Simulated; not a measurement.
# Collinear magnetic orders of hypothetical GdSn2Os2, part 2 of 2

A self-consistent run ends on one state, which hangs on the start. Several orders of hypothetical GdSn2Os2 are therefore started and their energies compared.

Plane-wave spin-polarised DFT; first run at LDA with U = 7.8 eV on Gd f; each input names its own settings.

So far, largest site moment (μB): step 4 (run 1 (ferro +)) 7.14.

In doubt: couplings from runs with rigid moments are approximate, which bears on exchange couplings and what follows from them.

**5. Order 2, typed as antiferro q=(0,1/2,0) +−**

Level of this step: LDA with U = 7.8 eV on Gd f; plane-wave spin-polarised DFT, collinear, default PAW files, self-consistent single point.

Wavevectors q are in fractions of the reciprocal vectors of the first cell as typed.

Opposed moments come next; the k mesh has the same density, so that energies compare.

This order needs a doubled cell of 10 atoms.

Contents of input.yaml:

```yaml
crystal:
  lattice:
    - [-2.18481617, 2.18481617, 5.38178661]
    - [4.36963234, -4.36963234, 10.76357322]
    - [2.18481617, 2.18481617, -5.38178661]
  atoms:
    - { symbol: Gd, position: [0.0, 0.0, 0.0], spin: 7.0 }
    - { symbol: Gd, position: [0.0, 0.5, 0.0], spin: -7.0 }
    - { symbol: Sn, position: [0.37449531, 0.187247655, 0.0] }
    - { symbol: Sn, position: [0.37449531, 0.687247655, 0.0] }
    - { symbol: Sn, position: [0.62550469, 0.312752345, 0.0] }
    - { symbol: Sn, position: [0.62550469, 0.812752345, 0.0] }
    - { symbol: Os, position: [0.25, 0.375, 0.5] }
    - { symbol: Os, position: [0.25, 0.875, 0.5] }
    - { symbol: Os, position: [0.75, 0.125, 0.5] }
    - { symbol: Os, position: [0.75, 0.625, 0.5] }
magnetization:
  spin_polarized: true
kpoints:
  mp_grid: { grid: [12, 6, 12] }
hamiltonian:
  xc: lda
  hubbard: { sites: [{ species: Gd, l: f, u_eff: 7.8 }] }
scf:
  occupations: { method: fermi_dirac, width: 0.05 }
  lower_state_search: "off"
checkpoint:
  write: ground.run
  compress: false
  write_wavefunctions: false
  write_every: 100000
```

Run with:

```bash
$ dft run input.yaml --threads 2 --pin off --max-ram 5120MiB --backend cpu --events-out ev --progress --plain --runs-dir out
```

Numbers of over 12 decimals in the logs are rounded to 6 here.

Log:

```text
basis.fft_grid_basis auto: the FFT boxes are laid along the combinations [[1, 0, 1], [0, 1, 2], [0, 0, 1]] of the cell's own vectors, 4.370, 8.739 and 6.206 Å long. The dense box has 30×60×45 points. Along the cell's own vectors, as sized, it would have 45×90×45, 2.25 times as many. Of the 4 symmetry operations that the crystal satisfies within crystal.symmetry.tolerance (time reversal apart; of a slab, those that ke [...]
Gd: projections on atomic orbitals take those of the free atom [Kr 4d10] 4f7 5s2 5p6 5d1 6s2, of charge +0.00 (hamiltonian.pseudopotentials.projection_atoms); the dataset's partial waves leave at most 2.5e-4 of an orbital's norm unspanned inside its sphere
Sn: projections on atomic orbitals take those of the free atom [Kr] 4d10 5s2 5p2, of charge +0.00 (hamiltonian.pseudopotentials.projection_atoms); the dataset's partial waves leave at most 5.0e-6 of an orbital's norm unspanned inside its sphere
Os: projections on atomic orbitals take those of the free atom [Kr 4d10 4f14] 5s2 5p6 5d6 6s2, of charge +0.00 (hamiltonian.pseudopotentials.projection_atoms); the dataset's partial waves leave at most 7.8e-5 of an orbital's norm unspanned inside its sphere
Engine: dft, aarch64-unknown-linux-gnu
Pseudopotentials: kind: paw
Pseudopotential: Gd, paw, valence charge 18, recommended cutoff 420 eV (normal), Gd.paw
Pseudopotential: Sn, paw, valence charge 14, recommended cutoff 420 eV (normal), Sn.paw
Pseudopotential: Os, paw, valence charge 16, recommended cutoff 420 eV (normal), Os.paw
Functional definition: SPW92
  exchange = slater_x
  correlation = pw_c
Error: memory limit exceeded: the `cold-start seed` phase needs 5.01 GiB against the run's memory maximum of 5.00 GiB; largest carriers: wavefunctions 2.96 GiB, hubbard atomic tables 1.59 GiB, unmodelled-tail allowance 0.30 GiB, ion tables 0.08 GiB, plane-wave basis 0.06 GiB; a later phase of this entry needs more than this one; wavefunction blocks cannot be spilled: the DFT+U terms tabulate every k-point at once
with nothing else changed it takes a maximum of at least 5.01 GiB, with nothing to spare, and 5.52 GiB leaves up to a tenth: --max-ram 5.52GiB where that set the maximum, else more of the term that did, and with no share typed, where 5.52 GiB is over 0.88 of the host's memory or its container's limit, a share of 0.88 or more that holds the maximum too (--max-ram-frac F), where one does; The budget is ten elevenths of [...]
```

It took 13 s on 2 threads of Arm Neoverse V1, shared host; peak memory 1.9 GiB.

The run ended with an error.

The program's message: “Error: memory limit exceeded: the `cold-start seed` phase needs 5.01 GiB against the run's memory maximum of 5.00 GiB; largest carriers: wavefunctions 2.96 GiB, hubbard atomic tables 1.59 GiB, unmodel …”

The program's reason: memory limit exceeded: the `cold-start seed` phase needs 5.01 GiB against the run's memory maximum of 5.00 GiB.

**6. Start 3: antiferro q=(0,0,1/2) +−**

The density is converged from the given moments; the state reached depends on that start.

This order needs a doubled cell of 10 atoms.

input.yaml, the sections that differ from step 5:

```yaml
crystal:
  lattice:
    - [-2.18481617, 2.18481617, 5.38178661]
    - [2.18481617, -2.18481617, 5.38178661]
    - [4.36963234, 4.36963234, -10.76357322]
  atoms:
    - { symbol: Gd, position: [0.0, 0.0, 0.0], spin: 7.0 }
    - { symbol: Gd, position: [0.0, 0.0, 0.5], spin: -7.0 }
    - { symbol: Sn, position: [0.37449531, 0.37449531, 0.0] }
    - { symbol: Sn, position: [0.37449531, 0.37449531, 0.5] }
    - { symbol: Sn, position: [0.62550469, 0.62550469, 0.0] }
    - { symbol: Sn, position: [0.62550469, 0.62550469, 0.5] }
    - { symbol: Os, position: [0.25, 0.75, 0.25] }
    - { symbol: Os, position: [0.25, 0.75, 0.75] }
    - { symbol: Os, position: [0.75, 0.25, 0.25] }
    - { symbol: Os, position: [0.75, 0.25, 0.75] }
kpoints:
  mp_grid: { grid: [12, 12, 6] }
# magnetization, hamiltonian, scf, checkpoint: as in step 5
```

Log:

```text
[...]
Crystal: 10 atoms, lattice volume = 205.516 Å³
Basis set: ecut = 420 eV, 4083 PW (Γ)
Bands: 102, of which v1, the nominal top of the filled ones, is band 78 counted from 1 (77 counted from 0)
Symmetry: 8 space group operations
[...]
k-points: 154 of 864
[...]
Starting moments: Σ|m| = 14 μB on 2 of 10 sites
[...]
Free energy (F): -86244.529767 eV
[...]
Internal energy: -86244.468806 eV  (E = F + TS)
E sigma→0 (E₀):  -86244.499287 eV
Entropy (-TS):   -0.060961 eV (-6.096 meV/atom)
Fermi energy:    16.251063 eV
[...]
Occupation matrices written to <dir>
[key lines of the parts left out:]
SCF converged after 16 iterations
Magnetization: 0.0000 μB (78.0000 up, 78.0000 down)
```

Elapsed: 3.2 min, on 2 threads; peak memory 4 GiB.

Site moment by atom:

| atom | site moment (μB) |
| --- | --- |
| Gd1 | 7.13 |
| Gd2 | -7.13 |
| Sn3 | 0.00 |
| Sn4 | 0.00 |
| Sn5 | 0.00 |
| Sn6 | 0.00 |
| Os7 | 0.00 |
| Os8 | 0.00 |
| Os9 | 0.00 |
| Os10 | 0.00 |

The run ends antiferromagnetic, with moments up to 7.13 μB, 0.497 meV an atom above the first run in free energy.

**7. Start 4: antiferro q=(1/2,1/2,1/2) +−**

A self-consistent run from these starting moments shows which magnetic state they lead to.

This order needs a doubled cell of 10 atoms.

This run holds the same structure in another cell (a 6.206 → 12.411 Å, b 6.206 → 10.764 Å, c 12.411 → 4.370 Å, α 138.8 → 90.0°, β 138.8 → 69.4°, γ 59.7 → 29.9°).

input.yaml, the sections that differ from step 6:

```yaml
crystal:
  lattice:
    - [-4.36963234, 4.36963234, 10.76357322]
    - [0.0, 0.0, 10.76357322]
    - [0.0, 4.36963234, 0.0]
  atoms:
    - { symbol: Gd, position: [0.0, 0.0, 0.0], spin: 7.0 }
    - { symbol: Gd, position: [0.5, 0.0, 0.0], spin: -7.0 }
    - { symbol: Sn, position: [0.0, 0.37449531, 0.0] }
    - { symbol: Sn, position: [0.5, 0.37449531, 0.0] }
    - { symbol: Sn, position: [0.0, 0.62550469, 0.0] }
    - { symbol: Sn, position: [0.5, 0.62550469, 0.0] }
    - { symbol: Os, position: [0.5, 0.75, 0.5] }
    - { symbol: Os, position: [0.0, 0.75, 0.5] }
    - { symbol: Os, position: [0.0, 0.25, 0.5] }
    - { symbol: Os, position: [0.5, 0.25, 0.5] }
kpoints:
  mp_grid: { grid: [6, 12, 12] }
# magnetization, hamiltonian, scf, checkpoint: as in step 6
```

Log:

```text
[...]
Crystal: 10 atoms, lattice volume = 205.516 Å³
Basis set: ecut = 420 eV, 4043 PW (Γ), FFT grids on a1−a2−a3, a2, a3
Bands: 102, of which v1, the nominal top of the filled ones, is band 78 counted from 1 (77 counted from 0)
Symmetry: 16 space group operations
[...]
k-points: 100 of 864
[...]
Starting moments: Σ|m| = 14 μB on 2 of 10 sites
[...]
Free energy (F): -86244.523428 eV
[...]
Internal energy: -86244.461472 eV  (E = F + TS)
E sigma→0 (E₀):  -86244.492450 eV
Entropy (-TS):   -0.061956 eV (-6.196 meV/atom)
Fermi energy:    16.251496 eV
[...]
Occupation matrices written to <dir>
[key lines of the parts left out:]
SCF converged after 16 iterations
Magnetization: 0.0000 μB (78.0000 up, 78.0000 down)
```

Run time: 2.6 min. Hardware: 2 threads; peak memory 3 GiB; 5.2 min of CPU time.

The run ends antiferromagnetic, with moments up to 7.11 μB, 1.13 meV an atom above the first run in free energy.

**8. Ranking**

Lowest of the starts tried; no proof of the ground state. Ranking, by row:

| typed order | final state | order kept | energy over the lowest (meV an atom) | energy (meV a magnetic atom) | largest moment (μB) | net moment (μB a cell) | atoms |
| --- | --- | --- | --- | --- | --- | --- | --- |
| ferro + | ferromagnetic | yes | 0 | 0 | 7.138 | 7.184 | 5 |
| antiferro q=(0,0,1/2) +- | antiferromagnetic | yes | 0.497 | 2.484 | 7.128 | 0 | 10 |
| antiferro q=(1/2,1/2,1/2) +- | antiferromagnetic | yes | 1.131 | 5.654 | 7.115 | 0 | 10 |

**9. Do the couplings give these energies?**

Couplings from a run on the lowest state (rigid moments), for some of the shells:

| pair | distance (Å) | mean J (meV) | range within the shell (meV) |
| --- | --- | --- | --- |
| Gd–Gd | 4.37 | 0.0628 | 0 |
| Gd–Gd | 6.18 | -0.0559 | 0 |
| Gd–Gd | 6.21 | 0.364 | 0 |
| Gd–Gd | 8.74 | -0.0226 | 0 |
| Gd–Gd | 8.76 | 0.0150 | 0 |
| Gd–Gd | 9.77 | 0.00134 | 0 |
| Gd–Gd | 10.72 | 0.00185 | 0 |

With E = −Σ J e·e over ordered pairs, summed pair by pair out to 10.76 Å, the orders cost (meV a magnetic atom):

| typed order | self-consistent | from the couplings |
| --- | --- | --- |
| ferro + | 0.0 | 0.0 |
| antiferro q=(0,0,1/2) +- | 2.5 | 3.7 |
| antiferro q=(1/2,1/2,1/2) +- | 5.7 | 6.3 |

**10. Outcome**

```
lowest state found                : ferromagnetic (typed ferro +)
largest site moment in that state : 7.14 μB
net moment a cell in that state   : 7.18 μB
next state                        : antiferromagnetic, 2.48 meV a magnetic atom higher
```

Of the runs that finished, the ferromagnetic state from the start «ferro +» lies lowest, with moments up to 7.14 μB, 2.5 meV a magnetic atom below the next, an antiferromagnetic state. The moments on Gd change by no more than 1 % between the orders, so they keep their size. A coupling run on the lowest state with moments reads a negative rotation (-0.53 meV a cell at q = (0.00, 0.21, -0.14) of its cell, a point of a coarse mesh), so another order, collinear or not, may lie lower; for orders in the ranking the self-consistent energies outweigh this reading. The couplings rank the orders as the self-consistent runs do; the largest miss is 1.21 meV, on an order at 2.48 meV. Not in the ranking, since the run did not finish: «antiferro q=(0,1/2,0) +−». Over both relaxations the volume changed by +11.6 %. The shortest Gd–Gd distance went from 4.31 to 4.37 Å.

**Limits.** Only free energies at a smearing of 0.05 eV are compared; with states at the Fermi level the differences shift at zero width. Only the starts of this study were tried, which is no proof of the ground state: further patterns and wavevectors are not in the ranking. The program's own search for lower states was off in the run that this rests on. The 4f shell is half filled, so it carries no orbital moment to first order.

[Logs and program files are shortened in this print: banners, set-up blocks, solver, clock and traceback lines can be left out without a mark of their own.]

[Logs are printed without paths, hosts, clocks, repeated set-up lines and the standing remarks that a program may print on its own settings, such as how far it seeks lower states.]

[Hosts, paths, dates, database ids (printed as entryN), source tags and the programs' standing remarks are cut or masked in the printed files.]

[Where a cell is said to come from a database of computed structures, the database is the Materials Project.]
